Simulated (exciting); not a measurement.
# Core excitons at the Ag L₃ edge of AgClO3

How far do the exchange and direct terms reshape the Ag L₃ edge of AgClO3?

Program: exciting sodium. Level of theory: X-ray absorption, core-level Bethe-Salpeter equation, exchange and statically screened direct term, Tamm-Dancoff, all-electron LAPW+lo LDA. Results are calculated unless marked as measured.

**1. The starting structure**

Symmetry: R3m, No. 160, trigonal system. The conventional cell has a = 5.493 Å, b = 5.493 Å, c = 8.821 Å, α = 90.00°, β = 90.00°, γ = 120.00°. Ag has 3 O at 2.59 Å nearest. Nearest to Cl lie 3 O at 1.51 Å. O has 1 Cl at 1.51 Å and 1 Ag at 2.59 Å nearest. Farther neighbours and most contacts between anions are not listed.

Coordinates:

```xyz
5
Lattice="2.7467 1.5858 2.9404 -2.7467 1.5858 2.9404 0.0000 -3.1716 2.9404" Properties=species:S:1:pos:R:3 pbc="T T T"
Ag    0.0000    0.0000    0.2059
Cl    0.0000    0.0000    4.4590
O     0.0000   -1.4015    5.0316
O    -1.2137    0.7008    5.0316
O     1.2137    0.7008    5.0316
```

Differences between curves are given as r.m.s. difference over r.m.s. height.

**2. Ground state**

The species files are the program's own, with muffin-tin radii set in the input.

Input file input.xml:

```
<input>
  <title>AgClO3</title>
  <structure speciespath="." autormt="false" epslat="1.0e-5">
    <crystal>
      <basevect>5.1904352136 2.9966991678 5.5565946658</basevect>
      <basevect>-5.1904352136 2.9966991678 5.5565946658</basevect>
      <basevect>0.0000000000 -5.9933983355 5.5565946658</basevect>
    </crystal>
    <species speciesfile="Ag.xml" rmt="2.012">
      <atom coord="0.0233370000 0.0233370000 0.0233370000"/>
    </species>
    <species speciesfile="Cl.xml" rmt="1.388">
      <atom coord="0.5054840000 0.5054840000 0.5054840000"/>
    </species>
    <species speciesfile="O.xml" rmt="1.388">
      <atom coord="0.4230930000 0.4230930000 0.8649920000"/>
      <atom coord="0.4230930000 0.8649920000 0.4230930000"/>
      <atom coord="0.8649920000 0.4230930000 0.4230930000"/>
    </species>
  </structure>
  <groundstate do="fromscratch" xctype="LDA_PW" ngridk="4 4 4" rgkmax="7" gmaxvr="15" nempty="8" swidth="0.001" maxscl="100" epsengy="1e-5"/>
</input>
```

Command:

```console
$ OMP_NUM_THREADS=1 mpirun -n 4 exciting
```

The log of the run:

```text
EXCITING SODIUM started
********************************************************************************
* Ground-state run starting from atomic densities                              *
********************************************************************************
+ Starting initialization                                                      +
 Lattice vectors (cartesian) :
      5.1904352136      2.9966991678      5.5565946658
     -5.1904352136      2.9966991678      5.5565946658
      0.0000000000     -5.9933983355      5.5565946658
 Reciprocal lattice vectors (cartesian) :
      0.6052657483      0.3494503427      0.3769206193
     -0.6052657483      0.3494503427      0.3769206193
      0.0000000000     -0.6989006854      0.3769206193
 Unit cell volume                           :     518.5694045004
 Brillouin zone volume                      :       0.4783356120
 Species :    1 (Ag)
     parameters loaded from                 :    Ag.xml
     name                                   :    silver
     nuclear charge                         :     -47.00000000
     electronic charge                      :      47.00000000
     atomic mass                            :  196631.69970000
     muffin-tin radius                      :       2.01200000
     # of radial points in muffin-tin       :     400
     atomic positions (lattice) :
       1 :   0.00000000  0.00000000  0.00000000
 Species :    2 (Cl)
     parameters loaded from                 :    Cl.xml
     name                                   :    chlorine
     nuclear charge                         :     -17.00000000
     electronic charge                      :      17.00000000
     atomic mass                            :   64626.31859000
     muffin-tin radius                      :       1.38800000
     # of radial points in muffin-tin       :     300
     atomic positions (lattice) :
       1 :   0.48214700  0.48214700  0.48214700
 Species :    3 (O)
     parameters loaded from                 :    O.xml
     name                                   :    oxygen
     nuclear charge                         :      -8.00000000
     electronic charge                      :       8.00000000
     atomic mass                            :   29165.12203000
     muffin-tin radius                      :       1.38800000
     # of radial points in muffin-tin       :     250
     atomic positions (lattice) :
       1 :   0.39975600  0.39975600  0.84165500
       2 :   0.39975600  0.84165500  0.39975600
       3 :   0.84165500  0.39975600  0.39975600
 Total number of atoms per unit cell        :       5
 Spin treatment                             :    spin-unpolarised
 Number of Bravais lattice symmetries       :      12
 Number of crystal symmetries               :       6
 k-point grid                               :       4    4    4
 Total number of k-points                   :      20
 k-point set is reduced with crystal symmetries
 R^MT_min * |G+k|_max (rgkmax)              :       7.00000000
 Species with R^MT_min                      :       2 (Cl)
 Maximum |G+k| for APW functions            :       5.04322767
 Maximum |G| for potential and density      :      15.00000000
 G-vector grid sizes                        :      40    40    40
 Total number of G-vectors                  :   29511
 Maximum angular momentum used for
     APW functions                          :       8
     computing H and O matrix elements      :       8
     potential and density                  :       8
     inner part of muffin-tin               :       2
 Total nuclear charge                       :     -88.00000000
 Total electronic charge                    :      88.00000000
 Total core charge                          :      44.00000000
 Total valence charge                       :      44.00000000
 Number of empty states                     :       8
 Total number of valence states             :      31
 Maximum Hamiltonian size                   :    1172
 Maximum number of plane-waves              :    1143
 Total number of local-orbitals             :      29
 Exchange-correlation type                  :       3
     Perdew-Wang, Phys. Rev. B 45, 13244 (1992)
 Smearing scheme                            :    Gaussian
 Smearing width                             :       0.00100000
 Using multisecant Broyden potential mixing
+ Ending initialization                                                        +
********************************************************************************
* Groundstate module started                                                   *
********************************************************************************
 Output level for this task is set to normal
+ Self-consistent loop started                                                 +
 Density and potential initialised from atomic data
+ SCF iteration number :    1                                                  +
 Total energy                               :     -5993.44785397
 _______________________________________________________________
 Fermi energy                               :         0.11831670
 Kinetic energy                             :      6245.20250753
 Coulomb energy                             :    -12042.75046238
 Exchange energy                            :      -188.38397503
 Correlation energy                         :        -7.51592409
 DOS at Fermi energy (states/Ha/cell)       :         0.00000000
 Electron charges :
     core                                   :        44.00000000
     core leakage                           :         0.00642757
     valence                                :        44.00000000
     interstitial                           :        11.00988484
     charge in muffin-tin spheres :
                  atom     1    Ag          :        44.29633216
                  atom     2    Cl          :        12.10278964
                  atom     3     O          :         6.86366445
                  atom     4     O          :         6.86366445
                  atom     5     O          :         6.86366445
     total charge in muffin-tins            :        76.99011516
     total charge                           :        88.00000000
 Estimated fundamental gap                  :         0.08647903
        valence-band maximum at    4      0.7500  0.0000  0.0000
     conduction-band minimum at    1      0.0000  0.0000  0.0000
[... further iterations ...]
| Convergence targets achieved. Performing final SCF iteration                 +
 Total energy                               :     -5996.83219287
 _______________________________________________________________
 Fermi energy                               :         0.11828707
 Kinetic energy                             :      6241.58066850
 Coulomb energy                             :    -12042.90630411
 Exchange energy                            :      -188.00848106
 Correlation energy                         :        -7.49807619
 DOS at Fermi energy (states/Ha/cell)       :         0.00000000
 Electron charges :
     core                                   :        44.00000000
     core leakage                           :         0.00619240
     valence                                :        44.00000000
     interstitial                           :        11.71965935
     charge in muffin-tin spheres :
                  atom     1    Ag          :        44.40255058
                  atom     2    Cl          :        12.50163704
                  atom     3     O          :         6.45871768
                  atom     4     O          :         6.45871768
                  atom     5     O          :         6.45871768
     total charge in muffin-tins            :        76.28034065
     total charge                           :        88.00000000
 Estimated fundamental gap                  :         0.08994200
        valence-band maximum at    3      0.5000  0.0000  0.0000
     conduction-band minimum at    1      0.0000  0.0000  0.0000
+ Self-consistent loop stopped                                                 +
 STATE.OUT is written
********************************************************************************
* Groundstate module stopped                                                   *
********************************************************************************
 Total time spent (seconds)                 :       204.01
| EXCITING SODIUM stopped                                                      =
```

It took 3.4 min on 4 MPI ranks of Intel Xeon at 2.70GHz, shared host.

The mesh shows a gap of 2.45 eV. Core levels (Dirac, from the valence top):

| atom | level | energy (eV) |
| --- | --- | --- |
| Ag | 2s1/2 | -3716.3 |
| Ag | 2p1/2 | -3455.2 |
| Ag | 2p3/2 | -3280.1 |
| Ag | 3s1/2 | -675.4 |
| Ag | 3p1/2 | -571.4 |
| Ag | 3p3/2 | -540.5 |
| Ag | 3d3/2 | -355.7 |
| Ag | 3d5/2 | -349.4 |

**3. A richer basis for the empty states**

Each species file gets more local orbitals, built from u and its energy derivative at 0.15 Ha and u at 0.9 Ha.

input.xml is that of step 2.

Input file SPECIES.xml, added lines:

```
<lo l="L">  <!-- L = 0, 1, 2 -->
  <wf matchingOrder="0" trialEnergy="0.1500" searchE="false"/>
  <wf matchingOrder="1" trialEnergy="0.1500" searchE="false"/>
  <wf matchingOrder="0" trialEnergy="0.9000" searchE="false"/>
</lo>
```

Command:

```console
$ OMP_NUM_THREADS=1 mpirun -n 4 exciting
```

The log of the run:

```text
EXCITING SODIUM started
********************************************************************************
* Ground-state run starting from atomic densities                              *
********************************************************************************
+ Starting initialization                                                      +
[... lattice and species ...]
 Spin treatment                             :    spin-unpolarised
 Number of Bravais lattice symmetries       :      12
[...]
valence-band maximum at    3      0.5000  0.0000  0.0000
     conduction-band minimum at    1      0.0000  0.0000  0.0000
+ Self-consistent loop stopped                                                 +
 STATE.OUT is written
********************************************************************************
* Groundstate module stopped                                                   *
********************************************************************************
 Total time spent (seconds)                 :       206.26
| EXCITING SODIUM stopped                                                      =
[key lines of the parts left out:]
Total energy                               :     -5996.83476847
Fermi energy                               :         0.11874391
```

It took 3.5 min on 4 MPI ranks.

Against the first ground state the total energy moves by -14 meV an atom and the gap by -0.01 eV.

[end of part 1 of 3]

[Banner, clock and machine lines of the logs are left out without a mark of their own.]

[Logs are printed without paths, hosts, clocks, repeated set-up lines and the standing remarks that a program may print on its own settings, such as how far it seeks lower states.]

[Hosts, paths, dates, database ids (printed as entryN), source tags and the programs' standing remarks are cut or masked in the printed files.]
